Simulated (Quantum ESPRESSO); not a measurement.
## CsH: pressure against volume, fitted and tested on a withheld row

The database entry behind the starting cell differs from later determinations by our own check (0.1 to 0.3 % short, probably kX units), so it need not match the best structure at ambient conditions.

System: CsH, 1 Cs and 1 H in the cell, space group Fm-3m. From the study “CsH (Fm-3m): from strain to phonon shift”.

Method: DFT LDA, scalar-relativistic, plane waves, PseudoDojo norm-conserving pseudopotentials (Quantum ESPRESSO 7.5). Settings shared by all rows: cutoff 81 Ry, 8×8×8 k-mesh, fixed occupations, SCF threshold 1.00e-12 Ry.

Each row is one run; the cell is scaled evenly and the fractional positions agree within 0.0002.

Computed values, one withheld (times on 4 MPI ranks of Arm Neoverse V1, shared host):

```
volume (Å³/atom)  pressure (GPa)   time
           26.59           0.830    8 s
          27.439           0.386    8 s
          28.288               ?  8.7 s
          29.136          -0.335  8.2 s
          29.985          -0.626  8.2 s
```

**Question.** Choose a law, fit it, and give the withheld pressure (volume = 28.288 Å³/atom).

**Law.** The bulk modulus is B = −dP/d ln V, and it changes with volume, so the pressure is fitted as a parabola in u = ln(V/28.288). In symbols, P = c0 + c1 u + c2 u², with pressure in GPa.

**Fit.** Least squares on 4 rows gives c0 = -1.6693e-4, c1 = -12.0276 and c2 = 22.2221.

```
volume (Å³/atom)          u  computed      fit  computed − fit
           26.59  -0.061902     0.830   0.8295          0.0005
          27.439  -0.030472     0.386   0.3870         -0.0010
          29.136   0.029537    -0.335  -0.3360          0.0010
          29.985    0.05826    -0.626  -0.6255         -0.0005
```

At V = 28.288, where u = 0, the slope gives B = −dP/d ln V = 12 GPa. The fit crosses zero pressure at u = -1.4e-5, V = 28.29 Å³/atom.

**Prediction.** At volume = 28.288 Å³/atom, u = 0, so the law predicts -0.0002 GPa. The computed value is 0.001 GPa, 0.0012 above the prediction. The row lies between fitted rows, so this is an interpolation.

[Host names and launcher messages were left out of these logs when they were recorded.]

[Logs are printed without paths, hosts, clocks, repeated set-up lines and the standing remarks that a program may print on its own settings, such as how far it seeks lower states.]

[Hosts, paths, dates, database ids (printed as entryN), source tags and the programs' standing remarks are cut or masked in the printed files.]
